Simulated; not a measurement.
# GdSi2Rh2: parallel and opposed starts, part 2 of 2

A self-consistent run ends on one state, which hangs on the start. Several orders of GdSi2Rh2 are therefore started and their energies compared.

Plane-wave spin-polarised DFT; first run at PBEsol with U = 6 eV on Gd f; each input names its own settings.

So far, largest site moment (μB): step 2 (start 1: ferro +) 7.09; step 3 (start 2: antiferro q=(1/2,1/2,1/2) +−) 7.11.

In doubt: couplings from runs with rigid moments are approximate, which bears on exchange couplings and what follows from them.

## Step 4: Start 3: antiferro q=(0,0,1/2) +−

Level of this step: PBEsol with U = 6 eV on Gd f; plane-wave spin-polarised DFT, collinear, default PAW files, self-consistent single point.

The density is converged from the given moments; the state reached depends on that start.

This order needs a doubled cell of 10 atoms.

This run holds the same structure in another cell (a 11.538 → 5.769 Å, b 10.013 → 5.769 Å, c 4.054 → 11.538 Å, α 90.0 → 138.9°, β 69.4 → 138.9°, γ 29.8 → 59.6°).

input.yaml

```yaml
crystal:
  lattice:
    - [-2.02712119, 2.02712119, 5.00636848]
    - [2.02712119, -2.02712119, 5.00636848]
    - [4.05424238, 4.05424238, -10.01273696]
  atoms:
    - { symbol: Gd, position: [0.0, 0.0, 0.0], spin: 7.0 }
    - { symbol: Gd, position: [0.0, 0.0, 0.5], spin: -7.0 }
    - { symbol: Si, position: [0.62313372, 0.62313372, 0.0] }
    - { symbol: Si, position: [0.62313372, 0.62313372, 0.5] }
    - { symbol: Si, position: [0.37686628, 0.37686628, 0.0] }
    - { symbol: Si, position: [0.37686628, 0.37686628, 0.5] }
    - { symbol: Rh, position: [0.75, 0.25, 0.25] }
    - { symbol: Rh, position: [0.75, 0.25, 0.75] }
    - { symbol: Rh, position: [0.25, 0.75, 0.25] }
    - { symbol: Rh, position: [0.25, 0.75, 0.75] }
magnetization:
  spin_polarized: true
kpoints:
  mp_grid: { grid: [12, 12, 6] }
hamiltonian:
  xc: pbesol
  hubbard: { sites: [{ species: Gd, l: f, u_eff: 6.0 }] }
scf:
  occupations: { method: fermi_dirac, width: 0.1 }
  lower_state_search: "off"
checkpoint:
  write: ground.run
  compress: false
  write_wavefunctions: false
  write_every: 100000
```

On the command line:

```console
dft run input.yaml --threads 4 --pin off --max-ram 8192MiB --backend cpu --events-out ev --progress --plain --runs-dir out
```

Numbers of over 12 decimals in the logs are rounded to 6 here.

Output:

```text
[...]
Crystal: 10 atoms, lattice volume = 164.578 Å³
Basis set: ecut = 420 eV, 3243 PW (Γ), FFT grids on a1+a2+a3, a2, −a1+a2
Bands: 81, of which v1, the nominal top of the filled ones, is band 60 counted from 1 (59 counted from 0)
Symmetry: 8 space group operations
[...]
k-points: 154 of 864
[...]
Starting moments: Σ|m| = 14 μB on 2 of 10 sites
[...]
Free energy (F): -46308.257464 eV
[...]
Internal energy: -46308.116746 eV  (E = F + TS)
E sigma→0 (E₀):  -46308.187105 eV
Entropy (-TS):   -0.140718 eV (-14.072 meV/atom)
Fermi energy:    16.004339 eV
[...]
Occupation matrices written to <dir>
[key lines of the parts left out:]
SCF converged after 14 iterations
Magnetization: 0.0000 μB (60.0000 up, 60.0000 down)
```

Elapsed: 45 s, on 4 threads of Arm Neoverse V2, shared host; peak memory 3 GiB; 3 min of CPU time.

Site moment by atom:

| atom | site moment (μB) |
| --- | --- |
| Gd1 | 7.10 |
| Gd2 | -7.10 |
| Si3 | 0.00 |
| Si4 | 0.00 |
| Si5 | 0.00 |
| Si6 | 0.00 |
| Rh7 | 0.00 |
| Rh8 | 0.00 |
| Rh9 | 0.00 |
| Rh10 | 0.00 |

The run ends antiferromagnetic, with moments up to 7.10 μB, 1.09 meV an atom below the first run in free energy.

## Step 5: Order 4, typed as antiferro q=(0,1/2,0) +−

A self-consistent run from these starting moments shows which magnetic state they lead to.

The cell is doubled to 10 atoms to hold this order.

This run holds the same structure in another cell (b 5.769 → 11.538 Å, c 11.538 → 5.769 Å).

input.yaml, the sections that differ from step 4:

```yaml
crystal:
  lattice:
    - [-2.02712119, 2.02712119, 5.00636848]
    - [4.05424238, -4.05424238, 10.01273696]
    - [2.02712119, 2.02712119, -5.00636848]
  atoms:
    - { symbol: Gd, position: [0.0, 0.0, 0.0], spin: 7.0 }
    - { symbol: Gd, position: [0.0, 0.5, 0.0], spin: -7.0 }
    - { symbol: Si, position: [0.62313372, 0.31156686, 0.0] }
    - { symbol: Si, position: [0.62313372, 0.81156686, 0.0] }
    - { symbol: Si, position: [0.37686628, 0.18843314, 0.0] }
    - { symbol: Si, position: [0.37686628, 0.68843314, 0.0] }
    - { symbol: Rh, position: [0.75, 0.125, 0.5] }
    - { symbol: Rh, position: [0.75, 0.625, 0.5] }
    - { symbol: Rh, position: [0.25, 0.375, 0.5] }
    - { symbol: Rh, position: [0.25, 0.875, 0.5] }
kpoints:
  mp_grid: { grid: [12, 6, 12] }
# magnetization, hamiltonian, scf, checkpoint: as in step 4
```

Output:

```text
[...]
Crystal: 10 atoms, lattice volume = 164.578 Å³
Basis set: ecut = 420 eV, 3227 PW (Γ), FFT grids on a1+a3, a2+2a3, a3
Bands: 81, of which v1, the nominal top of the filled ones, is band 60 counted from 1 (59 counted from 0)
Symmetry: 4 space group operations
[...]
k-points: 242 of 864
[...]
Starting moments: Σ|m| = 14 μB on 2 of 10 sites
[...]
Free energy (F): -46308.246191 eV
[...]
Internal energy: -46308.096810 eV  (E = F + TS)
E sigma→0 (E₀):  -46308.171501 eV
Entropy (-TS):   -0.149381 eV (-14.938 meV/atom)
Fermi energy:    15.998007 eV
[...]
Occupation matrices written to <dir>
[key lines of the parts left out:]
SCF converged after 14 iterations
Magnetization: 0.0000 μB (60.0000 up, 60.0000 down)
```

Wall time 71 s (4 threads); peak memory 4.4 GiB.

The run ends antiferromagnetic, with moments up to 7.08 μB.

## Step 6: Energies of the orders

Lowest of the starts tried; no proof of the ground state. Ranking, by row:

| typed order | final state | order kept | energy over the lowest (meV an atom) | energy (meV a magnetic atom) | largest moment (μB) | net moment (μB a cell) | atoms |
| --- | --- | --- | --- | --- | --- | --- | --- |
| antiferro q=(1/2,1/2,1/2) +- | antiferromagnetic | yes | 0 | 0 | 7.108 | 0 | 10 |
| antiferro q=(0,0,1/2) +- | antiferromagnetic | yes | 0.791 | 3.957 | 7.1 | 0 | 10 |
| ferro + | ferromagnetic | yes | 1.879 | 9.397 | 7.086 | 7.213 | 5 |
| antiferro q=(0,1/2,0) +- | antiferromagnetic | yes | 1.919 | 9.594 | 7.081 | 0 | 10 |

## Step 7: Do the couplings give these energies?

Couplings from a run on the lowest state (rigid moments), the nearest shells, then any above a tenth of the largest J:

| pair | distance (Å) | mean J (meV) | range within the shell (meV) |
| --- | --- | --- | --- |
| Gd–Gd | 4.05 | -0.139 | 0 |
| Gd–Gd | 5.73 | 0.426 | 0 |
| Gd–Gd | 5.77 | -0.409 | 0 |
| Gd–Gd | 8.11 | 0.111 | 0 |
| Gd–Gd | 8.13 | -0.0281 | 0 |
| Gd–Gd | 9.07 | 0.0178 | 0 |
| Gd–Gd | 9.95 | 0.0052 | 0 |
| Gd–Gd | 10.01 | 0.00851 | 0 |

With E = −Σ J e·e over ordered pairs, summed pair by pair out to 11.48 Å, the orders cost (meV a magnetic atom):

| typed order | self-consistent | from the couplings |
| --- | --- | --- |
| antiferro q=(1/2,1/2,1/2) +- | 0.0 | 0.0 |
| antiferro q=(0,0,1/2) +- | 4.0 | 2.7 |
| ferro + | 9.4 | 7.1 |
| antiferro q=(0,1/2,0) +- | 9.6 | 6.5 |

## Step 8: Outcome

- lowest state found: antiferromagnetic (typed antiferro q=(1/2,1/2,1/2) +−)
- largest site moment in that state: 7.11 μB
- net moment a cell in that state: 0 μB
- next state: antiferromagnetic, 3.96 meV a magnetic atom higher

Of the runs that finished, the antiferromagnetic state from the start «antiferro q=(1/2,1/2,1/2) +−» lies lowest, with moments up to 7.11 μB, 4.0 meV a magnetic atom below the next, another antiferromagnetic state. The moments on Gd change by no more than 1 % between the orders, so they keep their size. The couplings rank the orders otherwise than the self-consistent runs; why was not tested. These are free energies at a smearing of 0.1 eV; extrapolated to zero width the step to the next state is 4.88 meV a magnetic atom.

Caveats: Only free energies at a smearing of 0.1 eV are compared; with states at the Fermi level the differences shift at zero width. Only 4 distinct end states were reached, which is no proof of the ground state: further patterns and wavevectors are not in the ranking. The cell is a computed entry of a database, at its computed volume; whether it is the phase that this substance takes at low temperature was not checked, so the results belong to this structure alone. The program's own search for lower states was off in the run that this rests on. The 4f shell is half filled, so it carries no orbital moment to first order.

[Logs and program files are shortened in this print: banners, set-up blocks, solver, clock and traceback lines can be left out without a mark of their own.]

[Logs are printed without paths, hosts, clocks, repeated set-up lines and the standing remarks that a program may print on its own settings, such as how far it seeks lower states.]

[Hosts, paths, dates, database ids (printed as entryN), source tags and the programs' standing remarks are cut or masked in the printed files.]

[Where a cell is said to come from a database of computed structures, the database is the Materials Project.]
